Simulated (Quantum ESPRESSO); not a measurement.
# BN (P6_3/mmc): modes at Γ and the response to a field

Which modes does BN (P6_3/mmc) have at the zone centre?

Calculated with Quantum ESPRESSO 7.5; DFT LDA, scalar-relativistic, plane waves, PseudoDojo norm-conserving pseudopotentials.

The database entry behind the starting cell differs from later determinations by our own check (about 0.3 % short, minor phase), so it need not match the best structure at ambient conditions.

### 1. The starting structure

It takes space group P6_3/mmc (No. 194, hexagonal). The conventional cell has a = 2.498 Å, b = 2.498 Å, c = 6.636 Å, α = 90.00°, β = 90.00°, γ = 120.00°. B has 3 N at 1.44 Å nearest. Nearest to N lie 3 B at 1.44 Å. Farther neighbours and most contacts between anions are not listed.

Coordinates:

```
CELL_PARAMETERS angstrom
2.49824 0.00000 0.00000
-1.24912 2.16354 0.00000
0.00000 0.00000 6.63570
ATOMIC_POSITIONS crystal
B 0.33333 0.66667 0.25000
B 0.66667 0.33333 0.75000
N 0.33333 0.66667 0.75000
N 0.66667 0.33333 0.25000
```

### 2. A first look

A cheap run with smearing and empty bands tells whether the crystal has a gap, which decides between fixed occupations and smearing later on.

Contents of probe.in:

```
 &control
    calculation='scf',
    prefix='x',
    outdir='./tmp',
    pseudo_dir='./pseudo',
    tprnfor=.true.,
    tstress=.true.,
    verbosity='high',
 /
 &system
    ibrav=4,
    celldm(1)=4.72098939,
    celldm(3)=2.65614993,
    nat=4,
    ntyp=2,
    ecutwfc=92.0,
    occupations='smearing',
    smearing='gaussian',
    degauss=0.01,
 /
 &electrons
    conv_thr=1.0d-07,
    mixing_beta=0.7,
    electron_maxstep=100,
 /
ATOMIC_SPECIES
 B      10.8100  B.upf
 N      14.0070  N.upf
ATOMIC_POSITIONS crystal
 B      0.333333330   0.666666670   0.250000000
 B      0.666666670   0.333333330   0.750000000
 N      0.333333330   0.666666670   0.750000000
 N      0.666666670   0.333333330   0.250000000
K_POINTS automatic
 9 9 4 0 0 0
```

Launch:

```console
$ OMP_NUM_THREADS=1 mpirun -n 4 pw.x -nk 4 -in probe.in > probe.out
```

Output:

```text
[banners, grids, parts of the stress and lines that vanish by symmetry left out]
Program PWSCF v.7.5
     bravais-lattice index     =            4
     lattice parameter (alat)  =       4.7210  a.u.
[...]
kinetic-energy cutoff     =      92.0000  Ry
     charge density cutoff     =     368.0000  Ry
     scf convergence threshold =      1.0E-07
[...]
Exchange-correlation= SLA  PW   NOGX NOGC
                           (   1   4   0   0   0   0   0)
[...]
24 Sym. Ops., with inversion, found (12 have fractional translation)
[...]
(     0          1          0      )
                  (     0          0          1      )
[...]
(  0.0000000  1.0000000  0.0000000 )
                  (  0.0000000  0.0000000  1.0000000 )
[...]
(     0         -1          0      )       ( -0.0000000 )
[...]
( -0.8660254 -0.5000000  0.0000000 )
                  (  0.0000000  0.0000000  1.0000000 )
[...]
number of k points=    36  Gaussian smearing, width (Ry)=  0.0100
[...]
c_bands:  1 eigenvalues not converged
[...]
End of self-consistent calculation
[...]
the Fermi energy is     6.3983 ev
!    total energy              =     -53.68539532 Ry
[...]
convergence has been achieved in   9 iterations
[...]
atom    1 type  1   force =     0.00000000   -0.00000000    0.00000000
     atom    2 type  1   force =     0.00000000    0.00000000    0.00000000
     atom    3 type  2   force =    -0.00000000   -0.00000000    0.00000000
     atom    4 type  2   force =    -0.00000000   -0.00000000   -0.00000000
[...]
Total force =     0.000000     Total SCF correction =     0.000000
[...]
total   stress  (Ry/bohr**3)                   (kbar)     P=      -28.66
[...]
XML data file, charge density, pseudopotentials, collected wavefunctions

   JOB DONE.
```

Run time: 7 s. Hardware: 4 MPI ranks of Arm Neoverse V1, shared host; 28 s of CPU time.

Read from the output:

```
volume per atom   : 8.967 Å³
pressure          : -2.866 GPa
gap on the k-mesh : 4.257 eV
```

A gap of 4.3 eV opens on this mesh, so the crystal is taken as an insulator; the start stands at -2.9 GPa.

### 3. Relaxing the cell and atoms

The relaxation runs at a cutoff a fifth above that of the response, since stress converges more slowly with the basis than frequencies do. Forces and stress are brought to rest with tight thresholds.

Contents of relax.in:

```
 &control
    calculation='vc-relax',
    prefix='x',
    outdir='./tmp',
    pseudo_dir='./pseudo',
    tprnfor=.true.,
    tstress=.true.,
    forc_conv_thr=2.0d-05,
    etot_conv_thr=1.0d-07,
    nstep=40,
 /
 &system
    ibrav=4,
    celldm(1)=4.72098939,
    celldm(3)=2.65614993,
    nat=4,
    ntyp=2,
    ecutwfc=110,
    occupations='fixed',
    nbnd=10,
 /
 &electrons
    conv_thr=1.0d-11,
    mixing_beta=0.7,
    electron_maxstep=100,
 /
 &ions
 /
 &cell
    press_conv_thr=0.2,
 /
ATOMIC_SPECIES
 B      10.8100  B.upf
 N      14.0070  N.upf
ATOMIC_POSITIONS crystal
 B      0.333333330   0.666666670   0.250000000
 B      0.666666670   0.333333330   0.750000000
 N      0.333333330   0.666666670   0.750000000
 N      0.666666670   0.333333330   0.250000000
K_POINTS automatic
 9 9 4 0 0 0
```

Launch:

```console
$ OMP_NUM_THREADS=1 mpirun -n 4 pw.x -nk 4 -in relax.in > relax.out
```

Output:

```text
[banners, grids, parts of the stress and lines that vanish by symmetry left out]
[banner, memory and clock lines left out]
Program PWSCF v.7.5

[...]
kinetic-energy cutoff     =     110.0000  Ry
     charge density cutoff     =     440.0000  Ry
     scf convergence threshold =      1.0E-11
[...]
energy convergence thresh.=      1.0E-07
     force convergence thresh. =      2.0E-05
     press convergence thresh. =      2.0E-01
     Exchange-correlation= SLA  PW   NOGX NOGC
                           (   1   4   0   0   0   0   0)
[...]
24 Sym. Ops., with inversion, found (12 have fractional translation)
[...]
number of k points=    36
[...]
End of self-consistent calculation
[...]
highest occupied, lowest unoccupied level (ev):     4.4934    8.7500
!    total energy              =     -53.68543887 Ry
[...]
convergence has been achieved in  21 iterations
[...]
atom    1 type  1   force =     0.00000000   -0.00000000    0.00000000
     atom    2 type  1   force =     0.00000000    0.00000000   -0.00000000
     atom    3 type  2   force =     0.00000000    0.00000000    0.00000000
     atom    4 type  2   force =     0.00000000    0.00000000   -0.00000000
     Total force =     0.000000     Total SCF correction =     0.000000
[...]
total   stress  (Ry/bohr**3)                   (kbar)     P=      -28.97
[...]
number of bfgs steps    =   0
[...]
CELL_PARAMETERS (alat=  4.72098939)
[...]
ATOMIC_POSITIONS (crystal)
B                0.3333333300        0.6666666700        0.2500000000
B                0.6666666700        0.3333333300        0.7500000000
N                0.3333333300        0.6666666700        0.7500000000
N                0.6666666700        0.3333333300        0.2500000000
[...]
New effective cutoffs (rho, wfc):  445.75  111.52
[...]
End of self-consistent calculation
[...]
highest occupied, lowest unoccupied level (ev):     4.6266    8.9183
!    total energy              =     -53.68551122 Ry
[...]
convergence has been achieved in  10 iterations
[...]
atom    1 type  1   force =     0.00000000   -0.00000000    0.00000000
     atom    2 type  1   force =    -0.00000000    0.00000000   -0.00000000
     atom    3 type  2   force =     0.00000000    0.00000000   -0.00000000
     atom    4 type  2   force =    -0.00000000   -0.00000000   -0.00000000
     Total force =     0.000000     Total SCF correction =     0.000000
[...]
total   stress  (Ry/bohr**3)                   (kbar)     P=       22.11
[...]
number of bfgs steps    =   1
[...]
CELL_PARAMETERS (alat=  4.72098939)
[...]
ATOMIC_POSITIONS (crystal)
[...]
New effective cutoffs (rho, wfc):  442.99  110.81
[...]
End of self-consistent calculation
[...]
highest occupied, lowest unoccupied level (ev):     4.5748    8.8492
!    total energy              =     -53.68570118 Ry
[...]
convergence has been achieved in  11 iterations
[...]
atom    1 type  1   force =     0.00000000   -0.00000000   -0.00000000
     atom    2 type  1   force =     0.00000000    0.00000000    0.00000000
     atom    3 type  2   force =    -0.00000000    0.00000000    0.00000000
     atom    4 type  2   force =     0.00000000   -0.00000000   -0.00000000
     Total force =     0.000000     Total SCF correction =     0.000000
[...]
number of bfgs steps    =   6
[...]
highest occupied, lowest unoccupied level (ev):     4.6757    8.9392
!    total energy              =     -53.68576921 Ry
[...]
convergence has been achieved in   8 iterations
[...]
Total force =     0.000000     Total SCF correction =     0.000000
[...]
total   stress  (Ry/bohr**3)                   (kbar)     P=       -1.35
[...]
number of bfgs steps    =   7
[...]
highest occupied, lowest unoccupied level (ev):     4.7336    8.9915
!    total energy              =     -53.68579175 Ry
[...]
convergence has been achieved in   8 iterations
[...]
Total force =     0.000000     Total SCF correction =     0.000000
[...]
total   stress  (Ry/bohr**3)                   (kbar)     P=       -0.79
[...]
number of bfgs steps    =   8
[...]
New effective cutoffs (rho, wfc):  459.51  115.29
[...]
highest occupied, lowest unoccupied level (ev):     4.8151    9.0655
!    total energy              =     -53.68580232 Ry
[...]
convergence has been achieved in   8 iterations
[...]
Total force =     0.000000     Total SCF correction =     0.000000
[...]
total   stress  (Ry/bohr**3)                   (kbar)     P=        0.07
[...]
number of bfgs steps    =   9
[...]
CELL_PARAMETERS (alat=  4.72098939)
[...]
ATOMIC_POSITIONS (crystal)
[...]
New effective cutoffs (rho, wfc):  458.95  115.14
[...]
End of self-consistent calculation
[...]
highest occupied, lowest unoccupied level (ev):     4.8079    9.0589
!    total energy              =     -53.68580242 Ry
[...]
convergence has been achieved in   6 iterations
[...]
atom    1 type  1   force =     0.00000000    0.00000000   -0.00000000
     atom    2 type  1   force =     0.00000000   -0.00000000    0.00000000
     atom    3 type  2   force =     0.00000000    0.00000000    0.00000000
     atom    4 type  2   force =    -0.00000000   -0.00000000   -0.00000000
     Total force =     0.000000     Total SCF correction =     0.000000
[...]
total   stress  (Ry/bohr**3)                   (kbar)     P=       -0.00
[...]
bfgs converged in  11 scf cycles and  10 bfgs steps
[...]
End of BFGS Geometry Optimization
     Final enthalpy           =     -53.6858024165 Ry
     File ./tmp/x.bfgs deleted, as requested
[...]
CELL_PARAMETERS (alat=  4.72098939)
[...]
ATOMIC_POSITIONS (crystal)
[...]
N                0.3333333300        0.6666666700        0.7500000000
N                0.6666666700        0.3333333300        0.2500000000
[...]
Final scf calculation at the relaxed structure.
[...]
kinetic-energy cutoff     =     110.0000  Ry
     charge density cutoff     =     440.0000  Ry
     scf convergence threshold =      1.0E-13
[...]
press convergence thresh. =      2.0E-01
     Exchange-correlation= SLA  PW   NOGX NOGC
                           (   1   4   0   0   0   0   0)
[...]
24 Sym. Ops., with inversion, found (12 have fractional translation)
[...]
number of k points=    36
[...]
c_bands:  2 eigenvalues not converged
     c_bands:  1 eigenvalues not converged
[...]
End of self-consistent calculation
[...]
highest occupied, lowest unoccupied level (ev):     4.8079    9.0590
!    total energy              =     -53.68580009 Ry
[...]
convergence has been achieved in  16 iterations
[...]
atom    1 type  1   force =     0.00000000    0.00000000   -0.00000000
     atom    2 type  1   force =     0.00000000    0.00000000   -0.00000000
     atom    3 type  2   force =    -0.00000000   -0.00000000    0.00000000
     atom    4 type  2   force =    -0.00000000   -0.00000000   -0.00000000
     Total force =     0.000000     Total SCF correction =     0.000000
[...]
total   stress  (Ry/bohr**3)                   (kbar)     P=       -0.02
[...]
XML data file, charge density, pseudopotentials, collected wavefunctions
```

Wall time 72 s (4 MPI ranks); 4.8 min of CPU time.

Step by step:

```csv
step,energy less that of the first step (eV),largest force (eV/Å),pressure (GPa),volume (Å³)
1,0.0000,0.0000,-2.90,35.87
2,-0.0010,0.0000,2.21,35.34
3,-0.0036,0.0000,-0.19,35.55
4,-0.0037,0.0000,-0.20,35.52
5,-0.0038,0.0000,-0.20,35.48
6,-0.0040,0.0000,-0.19,35.42
7,-0.0042,0.0000,-0.17,35.34
8,-0.0045,0.0000,-0.14,35.21
9,-0.0048,0.0000,-0.08,35.02
10,-0.0049,0.0000,0.01,34.76
11,-0.0049,0.0000,0.00,34.78
12,-0.0049,0.0000,0.00,34.78
```

```csv
"conventional cell, symmetrised",before,after,change
a (Å),2.498,2.489,-0.4 %
b (Å),2.498,2.489,-0.4 %
c (Å),6.636,6.483,-2.3 %
volume (Å³/atom),8.97,8.70,-3.0 %
```

Final coordinates:

```cif
data_structure
_symmetry_space_group_name_H-M 'P 1'
_symmetry_Int_Tables_number 1
_cell_length_a 2.4891
_cell_length_b 2.4891
_cell_length_c 6.4828
_cell_angle_alpha 90.000
_cell_angle_beta 90.000
_cell_angle_gamma 120.000
_cell_volume 34.78
loop_
_atom_site_label
_atom_site_type_symbol
_atom_site_fract_x
_atom_site_fract_y
_atom_site_fract_z
_atom_site_occupancy
B1 B 0.33333 0.66667 0.25000 1
B2 B 0.66667 0.33333 0.75000 1
N3 N 0.33333 0.66667 0.75000 1
N4 N 0.66667 0.33333 0.25000 1
```

The last row of the table of steps is pw.x's closing run on a basis chosen anew for the final cell, so its energy can jump.

This step gave:

| Quantity | Value |
| --- | --- |
| volume per atom | 8.696 Å³ |
| pressure | -0.001667 GPa |
| gap on the k-mesh | 4.251 eV |

The volume changes by -3.0 % from the cell with which this run began.

### 4. Self-consistent run for the response

The response is built on this ground state, so it is converged far tighter than an energy would need. With a gap, occupations are fixed, which also allows the response to an electric field.

Contents of scf.in:

```
 &control
    calculation='scf',
    prefix='x',
    outdir='./tmp',
    pseudo_dir='./pseudo',
    tprnfor=.true.,
    tstress=.true.,
 /
 &system
    ibrav=4,
    celldm(1)=4.70368953,
    celldm(3)=2.60447734,
    nat=4,
    ntyp=2,
    ecutwfc=92.0,
    occupations='fixed',
    nbnd=10,
 /
 &electrons
    conv_thr=1.0d-12,
    mixing_beta=0.7,
    electron_maxstep=100,
 /
ATOMIC_SPECIES
 B      10.8100  B.upf
 N      14.0070  N.upf
ATOMIC_POSITIONS crystal
 B      0.333333333   0.666666667   0.250000000
 B      0.666666667   0.333333333   0.750000000
 N      0.333333333   0.666666667   0.750000000
 N      0.666666667   0.333333333   0.250000000
K_POINTS automatic
 12 12 4 0 0 0
```

Launch:

```console
$ OMP_NUM_THREADS=1 mpirun -n 4 pw.x -nk 4 -in scf.in > scf.out
```

Output:

```text
[banners, grids, parts of the stress and lines that vanish by symmetry left out]
[banner, memory and clock lines left out]
Program PWSCF v.7.5

[...]
kinetic-energy cutoff     =      92.0000  Ry
     charge density cutoff     =     368.0000  Ry
     scf convergence threshold =      1.0E-12
[...]
Exchange-correlation= SLA  PW   NOGX NOGC
                           (   1   4   0   0   0   0   0)
[...]
24 Sym. Ops., with inversion, found (12 have fractional translation)
[...]
number of k points=    57
[...]
End of self-consistent calculation
[...]
highest occupied, lowest unoccupied level (ev):     4.8298    8.9220
!    total energy              =     -53.68575687 Ry
[...]
convergence has been achieved in  25 iterations
[...]
atom    1 type  1   force =    -0.00000000   -0.00000000    0.00000000
     atom    2 type  1   force =     0.00000000    0.00000000    0.00000000
     atom    3 type  2   force =     0.00000000    0.00000000   -0.00000000
     atom    4 type  2   force =     0.00000000    0.00000000   -0.00000000
     Total force =     0.000000     Total SCF correction =     0.000000
[...]
total   stress  (Ry/bohr**3)                   (kbar)     P=       -0.02
[...]
XML data file, charge density, pseudopotentials, collected wavefunctions
```

Wall time 20 s (4 MPI ranks).

This step gave:

```
pressure          : -0.002333 GPa
gap on the k-mesh : 4.092 eV
```

The cell stands at -0.0023 GPa, close enough for phonons.

(Continued in part 2 of 3.)

[Host names and launcher messages were left out of these logs when they were recorded.]

[Logs are printed without paths, hosts, clocks, repeated set-up lines and the standing remarks that a program may print on its own settings, such as how far it seeks lower states.]

[Hosts, paths, dates, database ids (printed as entryN), source tags and the programs' standing remarks are cut or masked in the printed files.]
